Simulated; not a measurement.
**From PBEsol to G0W0: SiS2 (layers cut from the bulk crystal)**

Wanted: the fundamental gap of SiS2 (layers cut from the bulk crystal) with a many-body correction, and what it costs.

Method: PBEsol, then G0W0 on it, plane waves, PAW.

## Step 1: Set-up

The cell holds 12 atoms: 8 S and 4 Si. Its edges and angles: a = 7.947 Å, b = 5.880 Å, c = 33.200 Å, α = 90.0°, β = 90.0°, γ = 90.0°. It derives from SiS2. Vacuum lies along c.

The start is a generated structure, not a measured one. The Coulomb interaction is cut off across the vacuum.

## Step 2: Relaxing the structure

Gaps follow bond lengths, so the structure is brought to rest first.

This step: DFT, PBEsol-D3(BJ), plane waves, PAW; PAW set soft_1.

File input.yaml:

```yaml
crystal:
  lattice:
    - [7.94685621, 0.0, 0.0]
    - [0.0, 5.8795711752, 0.0]
    - [0.0, 0.0, 33.2]
  atoms:
    - { symbol: S, position: [0.64643501, 0.01583565, 0.4545304978] }
    - { symbol: S, position: [0.85356499, 0.51583565, 0.4545304978] }
    - { symbol: S, position: [0.10322235, 0.98007174, 0.4584499137] }
    - { symbol: S, position: [0.39677765, 0.48007174, 0.4584499137] }
    - { symbol: Si, position: [0.86453094, 0.85404008, 0.4781171884] }
    - { symbol: Si, position: [0.63546906, 0.35404008, 0.4781171884] }
    - { symbol: Si, position: [0.36453094, 0.51722014, 0.5218828116] }
    - { symbol: Si, position: [0.13546906, 0.01722014, 0.5218828116] }
    - { symbol: S, position: [0.89677765, 0.89118848, 0.5415500863] }
    - { symbol: S, position: [0.60322235, 0.39118848, 0.5415500863] }
    - { symbol: S, position: [0.14643501, 0.35542457, 0.5454695022] }
    - { symbol: S, position: [0.35356499, 0.85542457, 0.5454695022] }
  periodic: [true, true, false]
kpoints:
  mp_grid: { grid: [2, 4, 1] }
hamiltonian:
  xc: pbesol
  dispersion: d3bj
  pseudopotentials: { kind: paw, paw: { folder: soft_1 }, xc_functional: pbe }
scf:
  occupations: { method: fermi_dirac, width: 0.02 }
relax:
  f_tol: 0.01
  max_steps: 100
  cell: {}
```

Command:

```
$ dft run input.yaml --threads 4 --pin off --max-ram 17510MiB --backend cpu --events-out ev --progress --plain --runs-dir out
```

Numbers of over 12 decimals in the logs are rounded to 6 here.

Output:

```text
Engine: dft, x86_64-unknown-linux-gnu
Pseudopotentials: kind: paw
Pseudopotential: S, paw, valence charge 6, recommended cutoff 420 eV (normal), soft_1/S.paw
Pseudopotential: Si, paw, valence charge 4, recommended cutoff 420 eV (normal), soft_1/Si.paw
Functional definition: PBEsol
  exchange = pbesol_x
  correlation = pbesol_c
Crystal: 12 atoms, lattice volume = 1551.240 Å³
Basis set: ecut = 420 eV, 30347 PW (Γ), exchange–correlation on 108×80×450 points (8 copies of the dense FFT grid, shifted against one another)
Bands: 44, of which v1, the nominal top of the filled ones, is band 32 counted from 1 (31 counted from 0)
Symmetry: 4 space group operations
Space group: P21/c (ITA 14), of the structure as read, at distance tolerance 1.2e-4 Å
k-points: 6 of 8
Non-local potential: S, projectors of the file, l = 0: 2, l = 1: 2, l = 2: 1
Non-local potential: Si, projectors of the file, l = 0: 2, l = 1: 2, l = 2: 1
PAW form: soft (Blöchl's): semilocal exchange-correlation on the pseudo side does not see the compensation charge
PAW frozen core: S, regenerated for the run's functional, and the local potential with it (the file was generated under x = pbe(κ = 0.804, μ = 0.219515), c = pbe(β = 0.066725))
PAW frozen core: Si, regenerated for the run's functional, and the local potential with it (the file was generated under x = pbe(κ = 0.804, μ = 0.219515), c = pbe(β = 0.066725))
PAW one-centre angular grid: S, 110 points (default); XC on 64 Gauss nodes
PAW one-centre angular grid: Si, 110 points (default); XC on 64 Gauss nodes
Initial density: superposition of atomic densities (neutral atoms: chi_scale 0, normalization atom)
Initial wavefunctions: pseudopotential atomic-orbital guess
Functional: x = pbesol(κ = 0.804, μ = 0.123457), c = pbesol(β = 0.046)
SCF iter   1: F=—  HF=-9576.505910 eV  |F-HF|=—  |Δ(HF+E_count)|=         —  Δρ=1.84e-2  dr2=5.66e0  ethr=3.10e-3  ⟨swp⟩=17.2  Hψ=2403  notcnv=0
preconditioner: auto → Resta (q_TF=auto, 1.604 Å⁻¹)  ε∞=1.5  [insulator: Δε(μ)=3.790 eV  Ē_g=10.376 eV  σ=0.020 eV  W_gap=1.00  n_scr=114 (ndim 8)  ℏωp=7.5 eV  f_vac=0.778  D(μ)=0.00/eV (n_scr^D=0)  ε∞_Penn≈1.5  vacuum switching on, ρ_ref=7.8e-3 e/Å³]
SCF iter   2: F=—  HF=-9574.762715 eV  |F-HF|=—  |Δ(HF+E_count)|=    1.74e0  Δρ=7.64e-3  dr2=5.66e-1  ethr=3.10e-3  ⟨swp⟩=3.0  Hψ=554  notcnv=0  defer=41
SCF iter   3: F=—  HF=-9574.657590 eV  |F-HF|=—  |Δ(HF+E_count)|=   1.05e-1  Δρ=2.17e-3  dr2=5.71e-2  ethr=8.84e-4  ⟨swp⟩=3.2  Hψ=457  notcnv=0  defer=41
SCF iter   4: F=—  HF=-9574.654817 eV  |F-HF|=—  |Δ(HF+E_count)|=   2.77e-3  Δρ=5.53e-4  dr2=1.38e-2  ethr=8.92e-5  ⟨swp⟩=4.7  Hψ=601  notcnv=0  defer=41
SCF iter   5: F=—  HF=-9574.651576 eV  |F-HF|=—  |Δ(HF+E_count)|=   3.24e-3  Δρ=1.17e-4  dr2=1.76e-4  ethr=2.15e-5  ⟨swp⟩=3.2  Hψ=468  notcnv=0  defer=41
SCF iter   6: F=—  HF=-9574.651669 eV  |F-HF|=—  |Δ(HF+E_count)|=   9.23e-5  Δρ=4.18e-5  dr2=2.32e-5  ethr=2.75e-7  ⟨swp⟩=3.2  Hψ=575  notcnv=0  defer=41
SCF iter   7: F=—  HF=-9574.651675 eV  |F-HF|=—  |Δ(HF+E_count)|=   6.49e-6  Δρ=8.91e-6  dr2=1.41e-6  ethr=3.63e-8  ⟨swp⟩=2.8  Hψ=584  notcnv=0  defer=41
SCF iter   8: F=—  HF=-9574.651676 eV  |F-HF|=—  |Δ(HF+E_count)|=   7.82e-7  Δρ=3.36e-6  dr2=3.57e-7  ethr=2.21e-9  ⟨swp⟩=2.7  Hψ=462  notcnv=0  defer=41
SCF iter   9: F=-9574.651676 eV  HF=-9574.651676 eV  |F-HF|=8.51e-9  |Δ(HF+E_count)|=   4.35e-8  Δρ=9.01e-7  dr2=1.20e-8  ethr=1.56e-10  ⟨swp⟩=7.0  Hψ=1311  notcnv=0
SCF 1 converged in 9 iterations: F = -9574.651676 eV  dr2 = 1.20e-8
  greatest PAW one-centre occupation: 0.862 electrons in one spin orbital (limit 2), on the S atom at site 9 (counted from 0), in its partial waves of l = 0
relax step   1: F+E_penalty+E_count = -9574.65167591 eV  Δ(F+E_penalty+E_count) = +0.000e0 eV  max|allowed force component| = 1.261e-1 eV/Å  Δτ_max = 0.0000 Å  P = -0.493 N/m  Ω = 1551.240 Å³  fix = [c, alpha, beta]  reactions: c -0.000 N/m; alpha -0.000 N/m/rad  (9 SCF iters, dr2 threshold 1.00e-7 eV, accepted)
[... from here on, the SCF cycles and remarks between the steps are left out ...]
relax step   2: F+E_penalty+E_count = -9574.70358979 eV  Δ(F+E_penalty+E_count) = -5.191e-2 eV  max|allowed force component| = 8.526e-2 eV/Å  Δτ_max = 0.0518 Å  P = -0.257 N/m  Ω = 1511.030 Å³  energy of the carried Pulay correction = +6.563e-4 eV  fix = [c, alpha, beta]  reactions: c -0.000 N/m; alpha -0.000 N/m/rad  (6 SCF iters, dr2 threshold 9.94e-7 eV, accepted)
relax step   3: F+E_penalty+E_count = -9574.72661397 eV  Δ(F+E_penalty+E_count) = -2.302e-2 eV  max|allowed force component| = 4.878e-2 eV/Å  Δτ_max = 0.0842 Å  P = -0.119 N/m  Ω = 1473.212 Å³  energy of the carried Pulay correction = +1.289e-3 eV  fix = [c, alpha, beta]  reactions: c -0.000 N/m; alpha +0.000 N/m/rad  (7 SCF iters, dr2 threshold 4.54e-7 eV, accepted)
relax step   4: F+E_penalty+E_count = -9574.73090861 eV  Δ(F+E_penalty+E_count) = -4.295e-3 eV  max|allowed force component| = 3.251e-2 eV/Å  Δτ_max = 0.0185 Å  P = -0.081 N/m  Ω = 1470.595 Å³  energy of the carried Pulay correction = +1.334e-3 eV  fix = [c, alpha, beta]  reactions: c -0.000 N/m; alpha +0.000 N/m/rad  (5 SCF iters, dr2 threshold 1.49e-7 eV, accepted)
relax step   5: F+E_penalty+E_count = -9574.73840672 eV  Δ(F+E_penalty+E_count) = -7.498e-3 eV  max|allowed force component| = 1.189e-2 eV/Å  Δτ_max = 0.0507 Å  P = -0.027 N/m  Ω = 1457.125 Å³  energy of the carried Pulay correction = +1.564e-3 eV  fix = [c, alpha, beta]  reactions: c -0.000 N/m; alpha +0.000 N/m/rad  (7 SCF iters, dr2 threshold 6.61e-8 eV, accepted)
relax step   6: F+E_penalty+E_count = -9574.73947277 eV  Δ(F+E_penalty+E_count) = -1.066e-3 eV  max|allowed force component| = 6.090e-3 eV/Å  Δτ_max = 0.0167 Å  P = -0.005 N/m  Ω = 1452.300 Å³  energy of the carried Pulay correction = +1.646e-3 eV  fix = [c, alpha, beta]  reactions: c -0.000 N/m; alpha -0.000 N/m/rad  (7 SCF iters, dr2 threshold 8.84e-9 eV, accepted)
relax step   7: F+E_penalty+E_count = -9574.73956496 eV  Δ(F+E_penalty+E_count) = -9.219e-5 eV  max|allowed force component| = 1.703e-2 eV/Å  Δτ_max = 0.0207 Å  P = -0.021 N/m  Ω = 1446.127 Å³  energy of the carried Pulay correction = +1.753e-3 eV  fix = [c, alpha, beta]  (8 SCF iters, rejected (line search))
relax step   8: F+E_penalty+E_count = -9574.73973255 eV  Δ(F+E_penalty+E_count) = -2.598e-4 eV  max|allowed force component| = 4.024e-3 eV/Å  Δτ_max = 0.0103 Å  P = +0.004 N/m  Ω = 1449.066 Å³  energy of the carried Pulay correction = +1.702e-3 eV  fix = [c, alpha, beta]  reactions: c +0.000 N/m; alpha +0.000 N/m/rad  (8 SCF iters, accepted)
relax step   9: F+E_penalty+E_count = -9574.73824067 eV  Δ(F+E_penalty+E_count) = +1.492e-3 eV  max|allowed force component| = 4.039e-3 eV/Å  Δτ_max = 0.0000 Å  P = +0.004 N/m  Ω = 1449.066 Å³  fix = [c, alpha, beta]  reactions: c +0.000 N/m; alpha +0.000 N/m/rad  stress off target by 5.27e-3 N/m on what of the cell is left free  SCF on the basis re-selected at this cell (its energy is not comparable with the rows above)  (6 SCF iters)
basis re-selected at this cell: Δ(F+E_penalty+E_count) = +1.492e-3 eV, ΔP = -0.001 N/m vs the last step (what re-selecting the basis moved, of the pressure what is left beyond the Pulay correction that the steps carried, after the strain that the cell walked since its last selection, with what the two solves' SCF thresholds leave and, on support functions, any second-order correction that the steps lacked; it is no m [...]
SCF converged after 6 iterations
Free energy (F): -9574.738241 eV
Harris-Foulkes:  -9574.738241 eV  (|F-HF|=1.20e-10)
Internal energy: -9574.738241 eV  (E = F + TS)
E sigma→0 (E₀):  -9574.738241 eV
Fermi energy:    -4.858169 eV
--- Per-component energies (eV) ---
  E_band       = -747.749320
  E_kinetic    = 1017.208951
  E_local      = -57750.549822  (includes V_loc(G=0)·N_el)
  E_nonlocal   = 366.054535
  E_hartree    = 28278.500370
  E_xc         = -928.818255
  E_vxc        = -852.941996  (∫ρ·V_xc dr)
  E_paw        = -6729.410221  (= ΣΔE_a)
  E_vpaw       = -84.522152  (= ΣTr[D̂ρ^β])
  E_aug_tail   = 0.000135  (compensation charges beyond the density's cutoff)
  E_ewald      = 26173.412070
  E_disp       = -1.757842  (pairwise vdW)
  E_core_change = 0.621838  (= ΣΔE_core)
  E_smearing   = -0.000000  (= −TS)
  E_closure    = 0.000000  (closes the sum)
  Σ components = -9574.738241   (vs F -9574.738241, Δ=0.00e0)
--- Forces (eV/Å), atoms counted from 1 ---
  atom   1  S     -0.00180810     0.00017924     0.00159919
  atom   2  S      0.00180810     0.00017924     0.00159919
  atom   3  S      0.00403890     0.00189498    -0.00083988
  atom   4  S     -0.00403890     0.00189498    -0.00083988
  atom   5  Si     0.00026890     0.00041469     0.00046500
  atom   6  Si    -0.00026890     0.00041469     0.00046500
  atom   7  Si     0.00026890    -0.00041469    -0.00046500
  atom   8  Si    -0.00026890    -0.00041469    -0.00046500
  atom   9  S     -0.00403890    -0.00189498     0.00083988
  atom  10  S      0.00403890    -0.00189498     0.00083988
  atom  11  S     -0.00180810    -0.00017924    -0.00159919
  atom  12  S      0.00180810    -0.00017924    -0.00159919
  max |Σ_I F_I| component: 8.67e-19 eV/Å
--- 2D stress c σ (N/m, compression-positive) ---
        0.001856      -0.000000       0.000000
       -0.000000       0.005267      -0.000000
        0.000000      -0.000000       0.000000
  P = ½ c Tr σ = 0.0036 N/m
--- Relaxed structure (8 steps of the walk, 7 accepted, 1 SCFs on fresh bases) ---
  F+E_penalty+E_count = -9574.73824067 eV   max|allowed force component| = 4.039e-3 eV/Å   (the final SCF, on the basis selected at the relaxed cell)
  cell:  # Å, volume = 1449.0657 Å³
    - [7.535106, 0, 0]
    - [0, 5.792428, 0]
    - [0, 0, 33.2]
  atoms:
    - { symbol: S, position: [0.634301, 0.00650792, 0.452105] }
    - { symbol: S, position: [0.865699, 0.506508, 0.452105] }
    - { symbol: S, position: [0.115248, 0.988498, 0.459352] }
    - { symbol: S, position: [0.384752, 0.488498, 0.459352] }
    - { symbol: Si, position: [0.864458, 0.847140, 0.476781] }
    - { symbol: Si, position: [0.635542, 0.347140, 0.476781] }
    - { symbol: Si, position: [0.364458, 0.524120, 0.523219] }
    - { symbol: Si, position: [0.135542, 0.024120, 0.523219] }
    - { symbol: S, position: [0.884752, 0.882762, 0.540648] }
    - { symbol: S, position: [0.615248, 0.382762, 0.540648] }
    - { symbol: S, position: [0.134301, 0.364752, 0.547895] }
    - { symbol: S, position: [0.365699, 0.864752, 0.547895] }
```

It took 63 s on 4 threads of Intel Xeon 6975P-C (Granite Rapids), shared host; peak memory 2.1 GiB.

The steps of the relaxation:

```tsv
step	energy less that of the first step (eV)	largest force component (eV/Å)	volume (Å³)
1	0.0000	0.1261	1551.24
2	-0.0519	0.0853	1511.03
3	-0.0749	0.0488	1473.21
4	-0.0792	0.0325	1470.60
5	-0.0867	0.0119	1457.13
6	-0.0878	0.0061	1452.30
7	-0.0879	0.0170	1446.13
8	-0.0881	0.0040	1449.07
9*	-0.0866	0.0040	1449.07
```

Relaxation steps marked * repeat the geometry before them on a plane-wave basis chosen anew for their cell, so energy and pressure can jump there. Relaxation step 7 was tried and not accepted.

The run keeps the 4 symmetry operations that it works with, so distortions that break them were not tested.

```tsv
cell as run	before	after	change
a (Å)	7.947	7.535	-5.2 %
b (Å)	5.880	5.792	-1.5 %
```

The atoms that moved most (Å, along periodic axes as changes of fractional coordinates times the final cell, across vacuum about the mean position):

```tsv
atom	dx	dy	dz	length
S2	0.091	-0.054	-0.081	0.133
S1	-0.091	-0.054	-0.081	0.133
S11	-0.091	0.054	0.081	0.133
S12	0.091	0.054	0.081	0.133
S4	-0.091	0.049	0.030	0.107
S9	-0.091	-0.049	-0.030	0.107
S10	0.091	-0.049	-0.030	0.107
S3	0.091	0.049	0.030	0.107
```

The relaxed structure:

```cif
data_structure
_symmetry_space_group_name_H-M 'P 1'
_symmetry_Int_Tables_number 1
_cell_length_a 7.5351
_cell_length_b 5.7924
_cell_length_c 33.2000
_cell_angle_alpha 90.000
_cell_angle_beta 90.000
_cell_angle_gamma 90.000
_cell_volume 1449.07
loop_
_atom_site_label
_atom_site_type_symbol
_atom_site_fract_x
_atom_site_fract_y
_atom_site_fract_z
_atom_site_occupancy
S1 S 0.63430 0.00651 0.45210 1
S2 S 0.86570 0.50651 0.45210 1
S3 S 0.11525 0.98850 0.45935 1
S4 S 0.38475 0.48850 0.45935 1
Si5 Si 0.86446 0.84714 0.47678 1
Si6 Si 0.63554 0.34714 0.47678 1
Si7 Si 0.36446 0.52412 0.52322 1
Si8 Si 0.13554 0.02412 0.52322 1
S9 S 0.88475 0.88276 0.54065 1
S10 S 0.61525 0.38276 0.54065 1
S11 S 0.13430 0.36475 0.54790 1
S12 S 0.36570 0.86475 0.54790 1
```

(Continued in part 2 of 3.)

[Paths, hosts, dates, memory and timing lines, banners, echoed tables and standing remarks are left out of the program output.]

[Logs are printed without paths, hosts, clocks, repeated set-up lines and the standing remarks that a program may print on its own settings, such as how far it seeks lower states.]

[Runs of the session that timed out or met a known fault of the program may be left out.]

[Cells called generated may have been cut or substituted from an entry of the Crystallography Open Database or the Materials Project.]

[Hosts, paths, dates, database ids (printed as entryN), source tags and the programs' standing remarks are cut or masked in the printed files.]
